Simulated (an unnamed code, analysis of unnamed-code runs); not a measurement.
**SrAl2S4 (Cccm):Sr_i (6-fold void), thermodynamic levels from a 56-atom cell**

Aim: at which Fermi levels does Sr_i (6-fold void) in SrAl2S4 (Cccm) change its charge? The model is a cell of 56 host atoms with 1 Sr put in.

Program: the unnamed code. Level of theory: place-levels on PBEsol runs: charge-transition levels and formation energies with image-charge correction and potential alignment at the atomic sites. Results are calculated unless marked as measured.

### Step 1. Set-up

The cell holds 57 atoms: 9 Sr, 16 Al and 32 S. Cell: a = 14.695 Å, b = 11.978 Å, c = 11.937 Å, α = 75.8°, β = 52.2°, γ = 52.0°. It derives from SrAl2S4 (space group Cccm). Nearest the centre at fractional (0.111, 0.111, 0.889): Sr57 at 0.00 Å, S30 at 2.94 Å, S27 at 2.94 Å, Sr3 at 2.97 Å, Sr2 at 2.97 Å, S46 at 3.04 Å, S45 at 3.04 Å, S44 at 3.21 Å.

Screening for the image-charge correction: ε∞ = (5.15, 4.65, 4.64), ε0 = (9.32, 8.46, 7.92), from a response run on this crystal (DFPT, PBEsol) at that run's own cell.

The cell's shortest repeat is 11.8 Å.

### Step 2. Charge states

Levels follow from differences of total energies between charge states, each relaxed by itself.

Random displacements of about 0.05 Å break the site symmetry at the start, so that the relaxation can reach a distorted minimum if there is one. Forces are taken at the zone centre alone. The cell holds 1 electron fewer than the neutral one, with a uniform background that keeps it neutral on the whole. The electron count is odd, so at least one spin is unpaired; this run locks the moment at 1 μB.

The sampling was tested on the host first: at the k-points planned (1x1x1 Gamma-centred) its energy lies 0.005 eV an atom from the dense-mesh value, under the bound of 0.02 eV set for this test; that bounds the host's error, not the defect's.

One state's input; the others differ in charge, spin, start and seed, and in occupations where the table says so.

qp1_M1.relax_smeared/input.yaml reads:

```yaml
crystal:
  lattice:
    - [0.0, 10.36681709, 10.41477452]
    - [5.91708563, 0.0, 10.41477452]
    - [5.91708563, 10.36681709, 0.0]
  atoms:
    - { symbol: Sr, position: [0.375, 0.875, 0.125] }
    - { symbol: Sr, position: [0.375, 0.875, 0.625] }
    - { symbol: Sr, position: [0.875, 0.375, 0.125] }
[... 5 atom lines left out ...]
    - { symbol: Al, position: [0.11860939, 0.88139061, 0.11981368] }
    - { symbol: Al, position: [0.11860939, 0.88139061, 0.61981368] }
    - { symbol: Al, position: [0.61860939, 0.38139061, 0.11981368] }
[... 2 atom lines left out ...]
    - { symbol: Al, position: [0.38139061, 0.61860939, 0.88018632] }
    - { symbol: Al, position: [0.88139061, 0.11860939, 0.38018632] }
    - { symbol: Al, position: [0.88139061, 0.11860939, 0.88018632] }
[... 1 atom line left out ...]
    - { symbol: Al, position: [0.36981368, 0.13018632, 0.86860939] }
[... 3 atom lines left out ...]
    - { symbol: Al, position: [0.13018632, 0.36981368, 0.63139061] }
[... 1 atom line left out ...]
    - { symbol: Al, position: [0.63018632, 0.86981368, 0.63139061] }
[... 2 atom lines left out ...]
    - { symbol: S, position: [0.82363615, 0.17636385, 0.09106717] }
[... 2 atom lines left out ...]
    - { symbol: S, position: [0.17636385, 0.82363615, 0.90893283] }
[... 3 atom lines left out ...]
    - { symbol: S, position: [0.34106717, 0.15893283, 0.57363615] }
[... 3 atom lines left out ...]
    - { symbol: S, position: [0.15893283, 0.34106717, 0.92636385] }
[... 3 atom lines left out ...]
    - { symbol: S, position: [0.41743096, 0.91743096, 0.83256904] }
[... 1 atom line left out ...]
    - { symbol: S, position: [0.91743096, 0.41743096, 0.83256904] }
    - { symbol: S, position: [0.08256904, 0.08256904, 0.16743096] }
    - { symbol: S, position: [0.08256904, 0.08256904, 0.66743096] }
[... 10 atom lines left out ...]
    - { symbol: Sr, position: [0.110877, 0.110877, 0.889123] }
  host:
    repeats: [1, 1, 1]
    atoms:
      - { symbol: Sr, position: [0.375, 0.875, 0.125] }
      - { symbol: Sr, position: [0.375, 0.875, 0.625] }
      # ... 54 more atoms of the perfect host
total_charge: 1
basis:
  ecutwfc: 420
  xc_grid: 2
hamiltonian:
  xc: pbesol
kpoints:
  mp_grid: { grid: [1, 1, 1] }
magnetization:
  spin_polarized: true
  initial_magnetization: 1
  spin_locking: { lock_magnetization: hard }
scf:
  occupations: { method: fermi_dirac, width: 0.01 }
  max_iter: 80
output:
  forces: true
  charged_corrections:
    epsilon: [5.15, 4.65, 4.64]
    static_epsilon: [9.32, 8.46, 7.92]
    defect_position: [0.110877, 0.110877, 0.889123]
relax:
  f_tol: 0.01
  max_steps: 80
  random_displacement: { amplitude: 0.05, seed: 4938 }
checkpoint:
  write: "../qp1_M1.relax_smeared.run"
  compress: false
  write_wavefunctions: true
  write_every: 100000
```

On the command line:

```console
> dft run input.yaml --threads 4 --pin off --max-ram 7536MiB --backend cpu --events-out ev --progress --plain --runs-dir out
```

The run of this state that the levels use, under PBEsol:

qp1_M1.point/input.yaml reads:

```yaml
crystal:
  checkpoint: "../qp1_M1.relax_smeared.run"
  host: checkpoint
total_charge: 1
basis:
  ecutwfc: 420
  xc_grid: 2
hamiltonian:
  xc: pbesol
kpoints:
  mp_grid: { grid: [1, 1, 1] }
magnetization:
  spin_polarized: true
  initial_magnetization: 1
  spin_locking: { lock_magnetization: hard }
scf:
  occupations: { method: fermi_dirac, width: 0.01 }
  max_iter: 80
output:
  forces: true
  eigenvalues: true
  charged_corrections:
    epsilon: [5.15, 4.65, 4.64]
    static_epsilon: [9.32, 8.46, 7.92]
    defect_position: [0.110877, 0.110877, 0.889123]
  eigenstates: { localisation: true }
  populations: true
  efg: {}
  band_densities: [{ bands: [v1, v1] }, { bands: [c1, c1] }]
  write_density: true
  write_potential: true
  volumetric_format: npy
  elf: true
checkpoint:
  read: "../qp1_M1.relax_smeared.run"
  write: "../qp1_M1.point.run"
  compress: false
  write_wavefunctions: false
  write_every: 100000
```

Relaxations under PBEsol at the zone centre alone; times on 4 threads of Arm Neoverse V2, shared host:

| charge | moment (μB) | occupations | outcome | steps | largest displacement against the far atoms (Å) | time |
| --- | --- | --- | --- | --- | --- | --- |
| +1 | 1 | fermi-dirac | converged | 6 | 0.61 | 79 s |
| +2 | 0 | fermi-dirac | converged | 6 | 0.57 | 34 s |

Single points under PBEsol at the zone centre alone; times on 4 threads of Arm Neoverse V2, shared host:

| charge | moment (μB) | occupations | outcome | time |
| --- | --- | --- | --- | --- |
| +1 | 1 | fermi-dirac | converged | 18 s |
| +2 | 0 | fermi-dirac | converged | 6.1 s |

Distances (Å) from Sr57 to the nearest atoms after relaxation with PBEsol:

| charge | moment (μB) | 1. | 2. | 3. | 4. | 5. | 6. |
| --- | --- | --- | --- | --- | --- | --- | --- |
| +1 | 1 | S 3.06 | S 3.06 | S 3.06 | S 3.06 | S 3.11 | S 3.11 |
| +2 | 0 | S 3.04 | S 3.04 | S 3.04 | S 3.04 | S 3.09 | S 3.09 |

### Step 3. place-levels, PBEsol

A charged cell interacts with its images and the background, and its potential has another zero than the host's. place-levels removes the first by a point-charge model, screened by the static dielectric constant since the ions have relaxed around the charge, and the second by comparing potentials at atoms far from the defect.

The host is a run of the defect-free crystal in the same cutoffs, grids and k-points, so that basis and sampling errors cancel in part in the differences. Its band edges come from a run of the primitive cell that searches the zone for them. The host is run in a cell of 28 atoms on a matching mesh. Chemical potentials are energies per atom of Sr (fcc), run with the same functional and cutoff.

levels.point.yaml reads:

```yaml
host:
  run: host.point.run
  levels_from: { run: edges.point.run }
states: [qp1_M1.point.run, qp2.point.run]
geometry_from:
  qp1_M1.point.run: qp1_M1.relax_smeared.run
  qp2.point.run: qp2.relax_smeared.run
  host.point.run: host.relax.run
chemical_potentials:
  Sr:
    energy: -3492.215259
    dataset: "<sha256 of the dataset>"
epsilon: [5.15, 4.65, 4.64]
static_epsilon: [9.32, 8.46, 7.92]
vertical:
  - { from: qp1_M1.point.run, to: qp1_M1.point_neutral.run }
  - { from: qp2.point.run, to: qp2.point_neutral.run }
```

On the command line:

```console
> dft place-levels levels.point.yaml -- --threads 4 --pin off --max-ram 7536MiB
```

Numbers of over 12 decimals in the logs are rounded to 6 here.

Log:

```text
[... repeated set-up lines and file paths are left out, and long positions are rounded to six places ...]
(+2/+1) 2.490 eV above the valence edge, 1.310 eV under the conduction edge
formation energy of charge +2: -5.225 eV with the Fermi level at the valence edge
formation energy of charge +1: -2.735 eV with the Fermi level at the valence edge
vertical +1 to 0: no energy, since no alignment is typed
  the change from vertical[0].from (qp1_M1.point.run) to vertical[0].to (qp1_M1.point_neutral.run): by its potential at epsilon [5.15, 4.65, 4.64] it stands at 0.560 0.559 0.309, with an rms radius of about 6.7 Å (3.9 3.9 3.9 Å across the planes of the cell's [...]
vertical +2 to 0: no energy, since no alignment is typed
  the change from vertical[1].from (qp2.point.run) to vertical[1].to (qp2.point_neutral.run): by its potential at epsilon [5.15, 4.65, 4.64] it stands at 0.551 0.552 0.302, with an rms radius of about 6.9 Å (4.0 4.0 4.0 Å across the planes of the cell's [...]
  edges by pbesol of host.levels_from (edges.point.run), its mesh sampled to repeats of 31.24 Å (the valence edge +0.035 eV and the conduction edge -0.022 eV from those of the host's own run), gap 3.801 eV; the host is sampled to repeats of 11.83 Å
  the defect's cells are sampled to repeats of 11.83 Å, like sampling
  charge +2: -68235.8337 eV with its correction of +1.429 eV, at epsilon [9.32, 8.46, 7.92], aligned at sites: +0.2678 eV, mean over 14 atomic sites at or beyond 5.92 Å from the defect at [0.1109, 0.1109, 0.8891], with -0.000279 for the charge's moments and [...]
  charge +1: -68228.9024 eV with its correction of +0.512 eV, at epsilon [9.32, 8.46, 7.92], aligned at sites: +0.2888 eV, mean over 14 atomic sites at or beyond 5.92 Å from the defect at [0.1109, 0.1109, 0.8891], with +0.000060 for the charge's moments and [...]
  of states[1] (qp2.point.run): it parts from the run at its places by a charge that spreads by about 4 Å along one vector (1.6 Å or more is wide), by its potential at epsilon [5.15, 4.65, 4.64], taken for that of held ions (one typed too small widens it), [...]
  of states[0] (qp1_M1.point.run): it parts from the run at its places by a charge that spreads by about 3.9 Å along one vector (1.6 Å or more is wide), by its potential at epsilon [5.15, 4.65, 4.64], taken for that of held ions (one typed too small widens [...]
  of vertical[0].from (qp1_M1.point.run): its only k-point is the zone centre, where a defect's energies can be off by tenths of an eV or more: see "From the zone centre to a mesh" in the quickstart; [...]
  of vertical[0].to (qp1_M1.point_neutral.run): its only k-point is the zone centre, where a defect's energies can be off by tenths of an eV or more: see "From the zone centre to a mesh" in the quickstart; [...]
  of vertical[1].from (qp2.point.run): its only k-point is the zone centre, where a defect's energies can be off by tenths of an eV or more: see "From the zone centre to a mesh" in the quickstart; [...]
  of vertical[1].to (qp2.point_neutral.run): its only k-point is the zone centre, where a defect's energies can be off by tenths of an eV or more: see "From the zone centre to a mesh" in the quickstart; [...]
```

It took 0.23 s on 4 threads of Arm Neoverse V2, shared host.

Levels between the charges placed, in eV above the valence top:

|  | gap (eV) | (+2/+1) |
| --- | --- | --- |
| PBEsol | 3.80 | 2.49 |

Corrections by state:

| charge | moment (μB) | image terms and alignment (eV) | band filling (eV) | ε used | over the lowest of its charge, as the program ranks them, band filling apart (eV) |
| --- | --- | --- | --- | --- | --- |
| +2 | 0.0 | 1.429 | - | principal values (7.92, 8.46, 9.32) | 0.000 |
| +1 | 1.0 | 0.512 | - | principal values (7.92, 8.46, 9.32) | 0.000 |

The charged structures listed were also run neutral, and place-levels reads from each pair, by the potential or the spins, how wide the charge is by which they differ; that can be the carrier of either run.

| charge | rms radius (Å) | spread where it is widest against the cell (Å) | wide from (Å) | reading |
| --- | --- | --- | --- | --- |
| +2 | 6.9 | 3.99 | 1.60 | wide |
| +1 | 6.7 | 3.86 | 1.60 | wide |

The neutral runs of these pairs need not share the spin of the lowest neutral state, and very wide values only mean spread over the cell.

From the program's caveats on the states, each cut to its opening words:

- charge +2: it parts from the run at its places by a charge that spreads by about 4 Å along one vector (1.6 Å or more is wide), by its potential at epsilon [5.15, 4.65, [...]
- charge +2, +1 (1 μB): its only k-point is the zone centre, where a defect's energies can be off by tenths of an eV or more
- charge +2: its displacements don't fall off away from the defect: farther atoms stand 0.071 Å off the host's places
- charge +1 (1 μB): it parts from the run at its places by a charge that spreads by about 3.9 Å along one vector (1.6 Å or more is wide), by its potential at epsilon [5.15, 4.65, [...]
- charge +1 (1 μB): its displacements don't fall off away from the defect: farther atoms stand 0.076 Å off the host's places

Chemical potentials of the elements' reference phases, run alike. Formation energies (elemental references), with the Fermi level at the valence top and at the conduction bottom (gap 3.80 eV):

| charge | at valence top (eV) | at conduction bottom (eV) | correction included (eV) |
| --- | --- | --- | --- |
| +2 | -5.23 | 2.38 | 1.43 |
| +1 | -2.73 | 1.07 | 0.51 |

```tsv
Fermi level (eV)	lowest formation energy (eV)
0.00	-5.23
0.35	-4.53
0.69	-3.84
1.04	-3.15
1.38	-2.46
1.73	-1.77
2.07	-1.08
2.42	-0.39
2.76	0.03
3.11	0.38
3.46	0.72
3.80	1.07
```

### Step 4. What came out

```
gap of the host                                                             : 3.80 eV (PBEsol)
level (plus 2/plus 1)                                                       : 2.49 eV above the valence top
lowest of the charges placed, just above the valence top (0.02 eV)          : +2
lowest of the charges placed, just below the conduction bottom (0.02 eV)    : +1
lowest formation energy at mid-gap of the charges run, elemental references : -1.42 eV
```

**Reading.** Of the charges placed (+1 and +2), the lowest changes at 2.49 eV (+2/+1) above the valence top, in a gap of 3.80 eV. Charges above +2 and below +1 were not placed, so these runs say nothing of levels that involve them. States placed: +2 at 0 μB; +1 at 1 μB. Other spin states or structures, where not listed, weren't placed. Keep in mind: sampling at the zone centre alone can move energies of charged and open-shell states by tenths of an eV or more in cells of this size; PBEsol makes the gap too small and tends to spread out bound carriers.

[Logs are printed without paths, hosts, clocks, repeated set-up lines and the standing remarks that a program may print on its own settings, such as how far it seeks lower states.]

[Hosts, paths, dates, database ids (printed as entryN), source tags and the programs' standing remarks are cut or masked in the printed files.]

[Where a table of states has a column of steps, it counts the stored structures, which are thinned; the runs took as many ionic steps or more.]

[A defect's name tells the site on which it was built; relaxed atoms can leave that site.]

[For some hosts the program warned that the k-mesh of the response run may be too coarse for force constants and the static dielectric constant; such warnings are not shown here.]
